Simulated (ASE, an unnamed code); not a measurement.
# How settings change the result for I4/mmm (COD entry) LuAl8Fe4, displaced supercell (78 atoms), part 3 of 3

Aim: see how far forces, energy and pressure of I4/mmm (COD entry) LuAl8Fe4, displaced supercell (78 atoms) move when the settings change, and what each change costs. A setting counts as converged where the r.m.s. difference of forces stays under 1 % of the r.m.s. force.

unnamed code; Kohn-Sham DFT, PBE, PAW (set soft_2), plane waves.

The cell: 6 Lu, 48 Al and 24 Fe. Spin–orbit coupling is left out.

So far. Step 5 (Functional RPBE): Forces differ from the reference by 24 meV/Å r.m.s., 8.5 % of their size; the pressure by +3.0 GPa. Step 6 (Cutoff 200 eV): Forces differ from the reference by 183 meV/Å r.m.s., 65 % of their size; the energy by +5706 meV/atom and the pressure by +1.6 GPa. The magnetic state differs (moment 39.9 against 32.7 μB, single sites by up to 0.4 μB), so this needn't be the setting's effect alone.

## 8. What the reference run shows

With the settings judged, the reference run is read for its physics.

Length of the force by element:

```csv
element,coordination,atoms,mean length of the force (eV/Å),spread,least,most
Al,all,48,0.427,0.199,0.0332,0.889
Fe,all,24,0.464,0.186,0.0605,0.910
Lu,all,6,0.529,0.225,0.223,0.834
```

Magnetic moments by element:

```
element  coordination  atoms  mean moment (μB)  spread    least     most
     Al           all     48           -0.0301  0.0015  -0.0332  -0.0267
     Fe           all     24              1.49  0.0484     1.40     1.60
     Lu           all      6           -0.0508  0.0024  -0.0539  -0.0463
```

States in the cell by windows of 1 eV, zero at the Fermi level; the larger projections on atomic orbitals stand beside the total:

```csv
from (eV),to (eV),total up,total down,Fe d,Al p,Lu f,Al s,Lu d
-14,-11,0.0,0.0,0.0,0.0,0.0,0.0,0.0
-11,-10,0.3,0.3,0.0,0.0,0.0,0.3,0.0
-10,-9,4.0,4.1,0.0,2.5,0.0,3.6,0.1
-9,-8,3.8,3.7,0.1,3.1,0.0,2.8,0.2
-8,-7,9.1,9.1,0.4,8.4,0.0,6.4,0.7
-7,-6,7.0,6.7,0.6,6.6,0.0,4.8,0.6
-6,-5,11.7,11.3,2.2,10.5,0.4,6.6,1.2
-5,-4,55.1,55.3,5.7,11.8,83.1,6.8,1.4
-4,-3,24.4,11.7,14.7,13.9,0.2,3.4,1.3
-3,-2,38.5,21.3,35.5,17.5,0.1,2.5,1.9
-2,-1,51.4,42.7,64.9,19.4,0.1,2.6,3.9
-1,0,29.8,35.6,45.7,11.9,0.0,1.4,3.7
0,1,12.9,30.5,26.5,9.4,0.0,1.9,3.3
1,2,13.0,22.7,17.0,8.5,0.0,2.5,5.3
2,3,19.9,19.4,9.1,12.0,0.0,6.5,6.6
3,4,16.5,20.2,5.9,13.0,0.0,6.8,5.0
4,5,21.5,22.6,3.7,13.8,0.0,7.9,5.5
```

The stored curve holds about 437 of the 678 electrons; the rest, give or take the few that broadening carries across the Fermi level, lie in deeper levels below its range.

The levels nearest the highest filled one (over half full), pooled over k-points and spins:

| level less the highest filled one (eV) | occupation |
| --- | --- |
| -0.0178 | 0.544 |
| -0.0168 | 0.542 |
| -0.0138 | 0.535 |
| -0.0097 | 0.524 |
| -0.0074 | 0.519 |
| 0 | 0.5 |
| 6.0e-4 | 0.499 |
| 0.008 | 0.48 |
| 0.0088 | 0.478 |
| 0.013 | 0.468 |
| 0.0192 | 0.452 |
| 0.0214 | 0.447 |

Spin density in the ac plane at fractional y = 0.000, with atoms of Lu and Al within 0.2 Å of it.

Values in units of 1e-2 e/Å³, 13 rows by 16 columns, each cell a mean:
```
-0.7 -0.2 -0.3 -0.4 -0.4 -0.2  0.1  0.7  0.8  0.3 -0.2 -0.4 -0.5 -0.4 -0.2 -0.4
-0.1 -0.1 -0.2 -0.2 -0.2  0.0  0.3  0.5  0.5  0.3  0.0 -0.3 -0.3 -0.2 -0.1 -0.1
 0.1  0.1 -0.1 -0.2 -0.2  0.0  0.4  0.7  0.7  0.5  0.2 -0.2 -0.2 -0.1  0.1  0.1
-0.7 -0.2 -0.3 -0.5 -0.5 -0.3 -0.1  0.3  0.4  0.1 -0.2 -0.3 -0.4 -0.3 -0.1 -0.4
-0.6 -0.1 -0.2 -0.5 -0.4 -0.1  0.2  1.1  1.2  0.5 -0.1 -0.3 -0.6 -0.4 -0.1 -0.4
-0.4 -0.2 -0.2 -0.3 -0.3 -0.2  0.0  0.2  0.2  0.1 -0.2 -0.3 -0.4 -0.3 -0.2 -0.3
 0.2  0.3  0.0 -0.1 -0.2  0.1  0.6  1.1  1.2  0.8  0.3 -0.1 -0.1  0.0  0.2  0.2
-0.5 -0.2 -0.3 -0.4 -0.4 -0.3 -0.1  0.0  0.1  0.0 -0.1 -0.2 -0.2 -0.2 -0.1 -0.4
-0.6 -0.1 -0.4 -0.7 -0.5 -0.2  0.1  0.9  1.0  0.4 -0.1 -0.2 -0.6 -0.4 -0.1 -0.4
-0.5 -0.2 -0.3 -0.5 -0.5 -0.3 -0.2  0.1  0.2  0.0 -0.2 -0.4 -0.5 -0.4 -0.2 -0.4
 0.4  0.3  0.0 -0.2 -0.2  0.0  0.6  1.2  1.3  0.8  0.2 -0.2 -0.2 -0.1  0.2  0.4
-0.1 -0.1 -0.3 -0.4 -0.4 -0.2  0.1  0.4  0.5  0.3  0.0 -0.2 -0.3 -0.2 -0.1 -0.1
-0.7 -0.2 -0.3 -0.6 -0.5 -0.3  0.1  0.9  1.1  0.5 -0.2 -0.3 -0.5 -0.4 -0.1 -0.4
```
Columns run along a (8.7 Å), rows up along c (15.1 Å). Atoms in or near the plane, at fractional coordinates: Lu at (0.01, 0.00), Al at (0.78, 0.17), Al at (0.22, 0.17), Al at (0.34, 0.00), Al at (0.66, 0.00), Lu at (0.00, 0.34), Al at (0.78, 0.50), Al at (0.22, 0.50), Al at (0.34, 0.33), Al at (0.66, 0.33), Lu at (0.00, 0.67), Al at (0.78, 0.84), Al at (0.22, 0.84), Al at (0.34, 0.66) and more.

Valence density in the ac plane at fractional y = 0.000, with atoms of Lu and Al within 0.2 Å of it. It is the smooth field of the valence electrons, not physical close to the nuclei.

Ten steps, logarithmic in the rise over the least value, from '0' (0 e/Å³) to '9' (32 e/Å³), each cell a mean:
```
873100000000000000000147
210000000000000000000001
000000000000000000000000
000000000000000000000000
000000000000000000000000
000000000000000000000000
531000000000000000000024
984100000000000000000259
863000000000000000000147
210000000000000000000001
000000000000000000000000
000000000000000000000000
000000000000000000000000
000000000000000000000000
531000000000000000000024
973100000000000000000269
863000000000000000000157
210000000000000000000011
000000000000000000000000
000000000000000000000000
000000000000000000000000
000000000000000000000000
431000000000000000000024
984100000000000000000158
```
Columns run along a (8.7 Å), rows up along c (15.1 Å). Atoms in or near the plane, at fractional coordinates: Lu at (0.01, 0.00), Al at (0.78, 0.17), Al at (0.22, 0.17), Al at (0.34, 0.00), Al at (0.66, 0.00), Lu at (0.00, 0.34), Al at (0.78, 0.50), Al at (0.22, 0.50), Al at (0.34, 0.33), Al at (0.66, 0.33), Lu at (0.00, 0.67), Al at (0.78, 0.84), Al at (0.22, 0.84), Al at (0.34, 0.66) and more.

The cell holds a total moment of 32.7 μB; no search proves this magnetic order the lowest. Within 0.4 eV of the Fermi level the largest share is Fe d (61 % of the projected weight).

## 9. Local order

These statistics describe the geometry on which the runs were made.

Density 5.31 g/cm³, 14.77 Å³ an atom.

Pair distribution functions g(r), in bins of 0.2 Å:

```csv
r (Å),total,Al-Al,Al-Fe,Al-Lu,Fe-Fe,Fe-Lu,Lu-Lu
2.40,0.69,0.00,1.36,0.00,1.83,0.00,0.00
2.60,4.43,1.23,9.43,0.00,4.20,0.00,0.00
2.80,2.38,5.61,0.64,0.19,0.00,0.00,0.00
3.00,0.49,0.09,0.00,4.80,0.00,0.00,0.00
3.20,1.56,1.83,0.00,6.93,0.00,4.48,0.00
3.40,0.44,0.00,0.00,0.00,0.00,9.29,0.00
3.60,0.00,0.00,0.00,0.00,0.00,0.00,0.00
3.80,0.11,0.30,0.00,0.00,0.00,0.00,0.00
4.00,0.01,0.03,0.00,0.00,0.00,0.00,0.00
4.20,0.71,1.57,0.24,0.00,0.26,0.00,0.00
4.40,3.60,3.02,5.56,0.00,3.75,0.00,0.00
4.60,0.39,0.90,0.14,0.00,0.00,0.00,0.00
4.80,0.86,0.12,1.64,0.13,0.00,3.80,0.00
5.00,1.59,1.27,0.02,2.86,7.09,2.62,6.02
5.20,1.21,0.71,1.11,5.09,0.42,0.00,0.00
5.40,0.54,1.01,0.27,0.56,0.00,0.00,0.00
5.60,0.84,0.79,1.37,0.25,0.00,0.00,0.00
5.80,1.30,1.76,1.01,2.68,0.00,0.00,0.00
6.00,0.49,0.13,1.03,0.45,0.09,0.00,0.00
6.20,0.23,0.06,0.07,0.00,1.92,0.00,0.00
6.40,0.70,0.98,0.88,0.00,0.00,0.00,0.00
6.60,2.57,3.32,2.00,0.00,5.29,0.00,9.23
6.80,1.31,0.73,2.24,0.00,1.58,0.20,4.50
7.00,0.85,0.85,0.00,1.22,0.00,8.81,0.00
7.20,0.60,0.83,0.00,2.84,0.00,0.31,0.00
7.40,0.33,0.60,0.16,0.44,0.00,0.00,0.00
7.60,1.36,0.42,2.50,2.05,0.67,0.00,0.00
7.80,1.49,1.76,1.21,1.73,0.10,3.93,0.00
```

Bonds by pair of elements; cutoffs follow the first minimum of g(r), held within bounds set by covalent radii, and pairs that aren't listed don't count as bonded (cutoffs were set anew for this text, so counts can differ from the run's own analysis):

```csv
pair A-B,cutoff (Å),bonds,mean length (Å),spread (Å),shortest (Å),B about A,A about B
Al-Al,3.11,134,2.77,0.074,2.62,5.58,5.58
Al-Fe,3.02,192,2.59,0.069,2.44,4,8
Al-Lu,3.56,72,3.10,0.106,2.86,1.5,12
Fe-Fe,3.02,24,2.52,0.038,2.45,2,2
Fe-Lu,3.72,48,3.33,0.055,3.21,2,8
```

The cutoff for Al-Al falls short of the minimum of g(r), so counts run low and odd coordinations can be artefacts.

How many atoms have how many bonded neighbours:

| element | mean | 10 | 11 | 12 | 20 |
| --- | --- | --- | --- | --- | --- |
| Al | 11.1 | 20 | 4 | 24 | 0 |
| Fe | 12 | 0 | 0 | 24 | 0 |
| Lu | 20 | 0 | 0 | 0 | 6 |

Bond length by coordination (bonds to H left out):

```csv
element,coordination,atoms,mean bond length (Å)
Al,10,20,2.74
Al,11,4,2.78
Al,12,24,2.75
```

For some of the pairs, g(r) has its first main peak near 2.76 Å (Al-Al), 2.58 Å (Al-Fe), 3.15 Å (Al-Lu), 2.52 Å (Fe-Fe), 3.33 Å (Fe-Lu) and 5.04 Å (Lu-Lu).

A closer look about Fe74, which bears the longest force: 13 atoms, nearest first, numbered in the order of the input, with positions taken from that point.

```
atom      x      y      z  distance (Å)  bonds  moment (μB)     Fx     Fy  Fz (eV/Å)
Fe74   0.00   0.00   0.00          0.00     12         1.43  -0.30   0.71       0.49
Al59   0.22  -2.11  -1.20          2.44     12        -0.03   0.22  -0.37      -0.30
Al62   2.15  -0.25  -1.21          2.48     12        -0.03   0.20   0.11      -0.10
Fe76   0.00   0.06  -2.49          2.49     12         1.40  -0.03  -0.05       0.02
Fe24  -0.02   0.10   2.52          2.52     12         1.58  -0.19  -0.47       0.32
 Al5  -2.22   0.35   1.25          2.57     12        -0.03   0.06  -0.21       0.33
Al16  -0.80  -2.12   1.28          2.60     10        -0.03   0.08  -0.02       0.18
 Al4  -0.33   2.27   1.25          2.61     12        -0.03   0.36  -0.37       0.21
Al66  -2.17  -0.76  -1.23          2.61     10        -0.03  -0.23   0.47       0.07
Al17   2.14   0.84   1.29          2.64     10        -0.03   0.03  -0.01      -0.01
Al63   0.78   2.22  -1.24          2.66     10        -0.03   0.06   0.06       0.03
 Lu1   2.20  -2.12   1.32          3.33     20        -0.05  -0.35   0.02      -0.13
Lu54  -2.13   2.33  -1.25          3.39     20        -0.05  -0.48  -0.44       0.03
```

The column of bonds counts only the pairs Al-Al within 3.11 Å, Al-Fe within 3.02 Å, Al-Lu within 3.56 Å, Fe-Fe within 3.02 Å, Fe-Lu within 3.72 Å; other neighbours, such as metal atoms beside each other in a compound, aren't counted, and periodic images can show an atom twice.

## 10. Summary of results

```
free energy per atom        : -2843.0587 eV/atom
density                     : 5.311 g/cm³
pressure                    : -2.355 GPa
r.m.s. force component      : 0.2821 eV/Å
wall time of the 5 DFT runs : 30 min
```

Changes of model move the forces as follows: dispersion D3(BJ)+ATM (0.69 %), functional RPBE (8.5 %) and functional PBEsol (12 %). No finished run tests a higher cutoff or a denser k-mesh on its own, so convergence there is open, and in a cell without a clear gap sampling can be the largest error. Cutoff 200 eV (65 %) changed the magnetic state too, but an energy error of 5706 meV/atom shows a basis that is too small in any case.

146 levels are partly filled, by over 2 % (on the run's k-points), as in a metal. The cell holds a total moment of 32.7 μB; no search proves this magnetic order the lowest.

What to keep in mind: In the spin-polarised runs the search for a state of lower energy was switched off. The geometry starts from published positions, was displaced at random and isn't relaxed at this level: its force components are 0.28 eV/Å r.m.s. The run was spin polarised, started with 24 parallel moments, ending at 32.7 μB in the cell; that starting order needn't be the real material's, and it bears on forces, charges and levels. The pressure of -2.4 GPa belongs to a cell and atoms that aren't relaxed at this level.

Measured cost of this study's runs, whether or not they are used above (LuAl8Fe4, 78 atoms), on shared hosts:

| program | run | level | k-mesh | cutoff | hardware | wall time |
| --- | --- | --- | --- | --- | --- | --- |
| ASE | building the cell | – | – | – | 1 thread of Intel Xeon at 2.80GHz (Skylake/Cascade Lake) | 1.2 s |
| unnamed code | SCF and DOS | PBE, spin-polarised | 2×2×1 | 420 eV | 4 threads of Arm Neoverse V2 | 7.7 min |
| unnamed code | SCF and DOS | PBEsol, spin-polarised | 2×2×1 | 420 eV | 4 threads of Arm Neoverse V2 | 6.7 min |
| unnamed code | SCF and DOS | PBE+D3(BJ), spin-polarised | 2×2×1 | 420 eV | 4 threads of Arm Neoverse V2 | 7.1 min |
| unnamed code | SCF and DOS | RPBE, spin-polarised | 2×2×1 | 420 eV | 4 threads of Arm Neoverse V2 | 6.6 min |
| unnamed code | SCF and DOS (altered settings) | PBE, spin-polarised | 2×2×1 | 200 eV | 4 threads of Arm Neoverse V2 | 2.2 min |

[Logs are printed without paths, hosts, clocks, repeated set-up lines and the standing remarks that a program may print on its own settings, such as how far it seeks lower states.]

[Hosts, paths, dates, database ids (printed as entryN), source tags and the programs' standing remarks are cut or masked in the printed files.]
